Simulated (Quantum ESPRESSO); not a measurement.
**CrCl3: parallel and opposed starts**

Does CrCl3 prefer parallel or opposed moments?

Method: LDA; plane waves with GBRV 1.5 LDA potentials, no spin-orbit coupling, in Quantum ESPRESSO 7.5.

## 1. Starting point

The structure is trigonal, space group R-3 (No. 148). The conventional cell has a = 5.996 Å, b = 5.996 Å, c = 17.885 Å, α = 90.00°, β = 90.00°, γ = 120.00°. Nearest to Cr lie 6 Cl at 2.35 Å. Nearest to Cl lie 2 Cr at 2.35 Å. Farther neighbours and most contacts between anions are not listed.

The cell comes from Materials Project 2023-11-01, a database of computed structures, and need not be the stable phase.

## 2. Run 1, typed as ferro ++

The signs are those of the starting moments on the seeded atoms, the atoms that are given a moment.

pw.in reads:

```
&CONTROL
  calculation = 'scf'
  prefix = 'pwscf'
  outdir = './tmp'
  pseudo_dir = './pseudo'
  disk_io = 'nowf'
/
&SYSTEM
  ibrav = 0
  celldm(1) = 8
  nat = 8
  ntyp = 2
  ecutwfc = 40
  ecutrho = 280
  nbnd = 50
  occupations = 'smearing'
  smearing = 'fd'
  degauss = 0.00367493
  nspin = 2
  starting_magnetization(1) = 0.2143
  starting_magnetization(2) = 0
/
&ELECTRONS
  conv_thr = 1.6d-08
  electron_maxstep = 150
  mixing_beta = 0.3
/
ATOMIC_SPECIES
Cr     51.9961 cr_lda_v1.5.uspp.F.UPF
Cl     35.4500 cl_lda_v1.4.uspp.F.UPF
CELL_PARAMETERS alat
   0.7081878643461    0.4088724541223    1.4082561263661
  -0.7081878643461    0.4088724541223    1.4082561263661
   0.0000000000000   -0.8177449082446    1.4082561263661
ATOMIC_POSITIONS crystal
Cr      0.3334694100    0.3334694100    0.3334694100
Cr      0.6665305900    0.6665305900    0.6665305900
Cl      0.7189922000    0.0743753200    0.4306540800
Cl      0.9256246800    0.5693459200    0.2810078000
Cl      0.0743753200    0.4306540800    0.7189922000
Cl      0.5693459200    0.2810078000    0.9256246800
Cl      0.2810078000    0.9256246800    0.5693459200
Cl      0.4306540800    0.7189922000    0.0743753200
K_POINTS automatic
4 4 4 0 0 0
```

Launch:

```sh
OMP_NUM_THREADS=1 mpirun -n 4 pw.x -nk 4 -in pw.in > pw.out
```

Output:

```text
Program PWSCF v.7.5 starts

     Message from routine setup:
     using ibrav=0 with symmetry is DISCOURAGED, use correct ibrav instead

     K-points division:     npool     =       4
     Subspace diagonalization in iterative solution of the eigenvalue problem:

     G-vector sticks info
     --------------------
     sticks:   dense  smooth     PW     G-vecs:    dense   smooth      PW
     Sum        2957    1693    497                99037    42879    6757

     Using Slab Decomposition

     bravais-lattice index     =            0
     lattice parameter (alat)  =       8.0000  a.u.
     unit-cell volume          =    1252.6773 (a.u.)^3
     number of atoms/cell      =            8
     number of atomic types    =            2
     number of electrons       =        70.00
     number of Kohn-Sham states=           50
     kinetic-energy cutoff     =      40.0000  Ry
     charge density cutoff     =     280.0000  Ry
     scf convergence threshold =      1.6E-08
     mixing beta               =       0.3000
     number of iterations used =            8  plain     mixing
     Exchange-correlation=  SLA  PZ   NOGX NOGC
                           (   1   1   0   0   0   0   0)

     celldm(1)=   8.000000  celldm(2)=   0.000000  celldm(3)=   0.000000
     celldm(4)=   0.000000  celldm(5)=   0.000000  celldm(6)=   0.000000

     crystal axes: (cart. coord. in units of alat)
               a(1) = (   0.708188   0.408872   1.408256 )
               a(2) = (  -0.708188   0.408872   1.408256 )
               a(3) = (   0.000000  -0.817745   1.408256 )

     reciprocal axes: (cart. coord. in units 2 pi/alat)
               b(1) = (  0.706027  0.407625  0.236699 )
               b(2) = ( -0.706027  0.407625  0.236699 )
               b(3) = (  0.000000 -0.815250  0.236699 )

     PseudoPot. # 1 for Cr read from file:
     cr_lda_v1.5.uspp.F.UPF
     Pseudo is Ultrasoft + core correction, Zval = 14.0
     Generated by new atomic code, or converted to UPF format
     Using radial grid of  857 points,  6 beta functions with:
                l(1) =   0
                l(2) =   0
                l(3) =   1
                l(4) =   1
                l(5) =   2
                l(6) =   2
     Q(r) pseudized with  8 coefficients,  rinner =    0.950   0.950   0.950
                                                       0.950   0.950

     PseudoPot. # 2 for Cl read from file:
     cl_lda_v1.4.uspp.F.UPF
     Pseudo is Ultrasoft + core correction, Zval =  7.0
     Generated by new atomic code, or converted to UPF format
     Using radial grid of  909 points,  6 beta functions with:
                l(1) =   0
                l(2) =   0
                l(3) =   1
                l(4) =   1
                l(5) =   2
                l(6) =   2
     Q(r) pseudized with  8 coefficients,  rinner =    1.300   1.300   1.300
                                                       1.300   1.300

     atomic species   valence    mass     pseudopotential
     Cr               14.00    51.99610     Cr( 1.00)
     Cl                7.00    35.45000     Cl( 1.00)

     Starting magnetic structure
     atomic species   magnetization
     Cr              0.214
     Cl              0.000

      6 Sym. Ops., with inversion, found

   Cartesian axes

     site n.     atom                  positions (alat units)
         1        Cr     tau(   1) = (   0.0000000   0.0000000   1.4088310  )
         2        Cr     tau(   2) = (   0.0000000   0.0000000   2.8159374  )
         3        Cl     tau(   3) = (   0.4565099  -0.0277791   1.7237359  )
         4        Cl     tau(   4) = (   0.2523123   0.3814596   2.5010325  )
         5        Cl     tau(   5) = (  -0.2523123  -0.3814596   1.7237359  )
         6        Cl     tau(   6) = (   0.2041976  -0.4092387   2.5010325  )
         7        Cl     tau(   7) = (  -0.4565099   0.0277791   2.5010325  )
         8        Cl     tau(   8) = (  -0.2041976   0.4092387   1.7237359  )

     number of k points=    14  Fermi-Dirac smearing, width (Ry)=  0.0037
                       cart. coord. in units 2pi/alat
        k(    1) = (   0.0000000   0.0000000   0.0000000), wk =   0.0156250
        k(    2) = (   0.0000000  -0.2038125   0.0591748), wk =   0.0937500
        k(    3) = (   0.0000000   0.4076251  -0.1183497), wk =   0.0468750
        k(    4) = (  -0.1765068  -0.1019063   0.1183497), wk =   0.0937500
        k(    5) = (  -0.1765068   0.5095313  -0.0591748), wk =   0.0937500
        [... 9 further k-points ...]

     Dense  grid:    99037 G-vectors     FFT dimensions: (  72,  72,  72)

     Smooth grid:    42879 G-vectors     FFT dimensions: (  54,  54,  54)

     Check: negative core charge=   -0.000003
     Generating pointlists ...
     new r_m :   0.2291 (alat units)  1.8324 (a.u.) for type    1
     new r_m :   0.2291 (alat units)  1.8324 (a.u.) for type    2

     Initial potential from superposition of free atoms

     starting charge      67.9999, renormalised to      70.0000

     negative rho (up, down):  4.596E-02 4.600E-02
     Starting wfcs are   44 randomized atomic wfcs +    6 random wfcs

     Self-consistent Calculation

     iteration #  1     ecut=    40.00 Ry     beta= 0.30
     Davidson diagonalization with overlap
     ethr =  1.00E-02,  avg # of iterations =  5.8

     Threshold (ethr) on eigenvalues was too large:
     Diagonalizing with lowered threshold

     Davidson diagonalization with overlap
     ethr =  5.00E-04,  avg # of iterations =  2.8

     negative rho (up, down):  4.452E-02 4.547E-02

     total energy              =    -551.25889282 Ry
     estimated scf accuracy    <       0.41019914 Ry

     total magnetization       =     6.00 Bohr mag/cell
     absolute magnetization    =     6.32 Bohr mag/cell

     iteration #  2     ecut=    40.00 Ry     beta= 0.30
     Davidson diagonalization with overlap
     ethr =  5.86E-04,  avg # of iterations =  2.7

     negative rho (up, down):  4.318E-02 4.499E-02

     total energy              =    -551.27743423 Ry
     estimated scf accuracy    <       0.09593220 Ry

     total magnetization       =     6.00 Bohr mag/cell
     absolute magnetization    =     6.45 Bohr mag/cell

     iteration #  3     ecut=    40.00 Ry     beta= 0.30
     Davidson diagonalization with overlap
     ethr =  1.37E-04,  avg # of iterations =  7.2

     negative rho (up, down):  4.285E-02 4.569E-02

     total energy              =    -551.29333487 Ry
     estimated scf accuracy    <       0.05228006 Ry

     total magnetization       =     6.00 Bohr mag/cell
     absolute magnetization    =     6.43 Bohr mag/cell

     [... further iterations left out ...]

     iteration #  9     ecut=    40.00 Ry     beta= 0.30
     Davidson diagonalization with overlap
     ethr =  7.37E-09,  avg # of iterations =  2.0

     negative rho (up, down):  4.229E-02 4.854E-02

     total energy              =    -551.30177668 Ry
     estimated scf accuracy    <       0.00000028 Ry

     total magnetization       =     6.00 Bohr mag/cell
     absolute magnetization    =     6.52 Bohr mag/cell

     iteration # 10     ecut=    40.00 Ry     beta= 0.30
     Davidson diagonalization with overlap
     ethr =  4.05E-10,  avg # of iterations =  2.1

     negative rho (up, down):  4.228E-02 4.853E-02

     total energy              =    -551.30177677 Ry
     estimated scf accuracy    <       0.00000006 Ry

     total magnetization       =     6.00 Bohr mag/cell
     absolute magnetization    =     6.52 Bohr mag/cell

     iteration # 11     ecut=    40.00 Ry     beta= 0.30
     Davidson diagonalization with overlap
     ethr =  8.34E-11,  avg # of iterations =  1.7

     negative rho (up, down):  4.228E-02 4.852E-02

     total energy              =    -551.30177678 Ry
     estimated scf accuracy    <       0.00000002 Ry

     total magnetization       =     6.00 Bohr mag/cell
     absolute magnetization    =     6.52 Bohr mag/cell

     iteration # 12     ecut=    40.00 Ry     beta= 0.30
     Davidson diagonalization with overlap
     ethr =  2.90E-11,  avg # of iterations =  2.1

     negative rho (up, down):  4.227E-02 4.852E-02

     Magnetic moment per site  (integrated on atomic sphere of radius R)
     atom   1 (R=0.229)  charge= 11.7452  magn=  2.6476
     atom   2 (R=0.229)  charge= 11.7452  magn=  2.6476
     atom   3 (R=0.229)  charge=  5.0719  magn= -0.0088
     atom   4 (R=0.229)  charge=  5.0719  magn= -0.0088
     atom   5 (R=0.229)  charge=  5.0719  magn= -0.0088
     atom   6 (R=0.229)  charge=  5.0719  magn= -0.0088
     atom   7 (R=0.229)  charge=  5.0719  magn= -0.0088
     atom   8 (R=0.229)  charge=  5.0719  magn= -0.0088

     End of self-consistent calculation

     [... lines left out ...]
     the Fermi energy is     4.4335 ev

!    total energy              =    -551.30177680 Ry
     estimated scf accuracy    <          8.4E-10 Ry
     smearing contrib. (-TS)   =      -0.00000005 Ry
     internal energy E=F+TS    =    -551.30177676 Ry

     The total energy is F=E-TS. E is the sum of the following terms:
     one-electron contribution =    -381.76360691 Ry
     hartree contribution      =     210.64608647 Ry
     xc contribution           =    -100.62718032 Ry
     ewald contribution        =    -279.55707599 Ry

     total magnetization       =     6.00 Bohr mag/cell
     absolute magnetization    =     6.52 Bohr mag/cell

     convergence has been achieved in  12 iterations

=------------------------------------------------------------------------------=
   JOB DONE.
=------------------------------------------------------------------------------=
```

It took 86 s on 4 MPI ranks of Arm Neoverse V1, shared host; peak memory 0.92 GiB; 5.8 min of CPU time.

Spin moment in the atom's sphere by atom:

| atom | spin moment in the atom's sphere (μB) |
| --- | --- |
| Cr1 | 2.65 |
| Cr2 | 2.65 |
| Cl3 | -0.01 |
| Cl4 | -0.01 |
| Cl5 | -0.01 |
| Cl6 | -0.01 |
| Cl7 | -0.01 |
| Cl8 | -0.01 |

Read from the output:

```yaml
smearing_term_ts: 6.38e-7 eV
magnetization: 6 μB
absolute_magnetization: 6.521 μB
final_state: ferromagnetic
```

Spin density in the ac plane of the conventional cell at fractional y = 0.000, with atoms of Cr and Cl within 0.2 Å of it.

Ten even steps from '_' (0.0 e/Å³) to '@' (2.7 e/Å³), each cell a mean:
```
__________________________________
__________________________________
__________________________________
__________________________________
__________________________________
__________________________________
__________________________________
@@++..________________________..**
**..__________________________::**
__________________________________
__________________________________
__________________________________
__________________________________
__________________________________
__________________________________
@@++..________________________..**
**..__________________________::**
__________________________________
__________________________________
__________________________________
__________________________________
__________________________________
__________________________________
__________________________________
```
Columns run along a (6.0 Å), rows up along c (17.9 Å), edges of the conventional cell, whose origin can differ from the input's. Atoms in or near the plane, at fractional coordinates: Cr at (0.00, 0.67), Cr at (0.00, 0.33), Cl at (0.31, 0.26), Cl at (0.64, 0.07), Cl at (0.36, 0.93), Cl at (0.67, 0.41), Cl at (0.69, 0.74), Cl at (0.33, 0.59).

Valence density in the ac plane of the conventional cell at fractional y = 0.000, with atoms of Cr and Cl within 0.2 Å of it. It is the smooth field of the valence electrons, not physical close to the nuclei.

Ten steps, logarithmic in the rise over the least value, from '0' (0.01 × 1e0 e/Å³) to '9' (9.01 × 1e0 e/Å³), each cell a mean:
```
00123454321100000
00146536531000000
00135555420000000
00001221100000000
00000000012332100
01110000245565311
33211001256556433
99521111123443379
98444543211111369
22356456410001122
01245554210000000
00011221000000000
00000000012332100
01110000245565311
43211001256556433
99521111123443379
98444543211111369
22356456410001122
01245554210000000
00011221000000000
00000000123321000
00000001356564200
00000012455565210
00000111234432100
```
Columns run along a (6.0 Å), rows up along c (17.9 Å), edges of the conventional cell, whose origin can differ from the input's. Atoms in or near the plane, at fractional coordinates: Cr at (0.00, 0.67), Cr at (0.00, 0.33), Cl at (0.31, 0.26), Cl at (0.64, 0.07), Cl at (0.36, 0.93), Cl at (0.67, 0.41), Cl at (0.69, 0.74), Cl at (0.33, 0.59).

(Continued in part 2 of 2.)

[Logs and program files are shortened in this print: banners, set-up blocks, solver, clock and traceback lines can be left out without a mark of their own.]

[Logs are printed without paths, hosts, clocks, repeated set-up lines and the standing remarks that a program may print on its own settings, such as how far it seeks lower states.]

[Hosts, paths, dates, database ids (printed as entryN), source tags and the programs' standing remarks are cut or masked in the printed files.]

[Where a cell is said to come from a database of computed structures, the database is the Materials Project.]
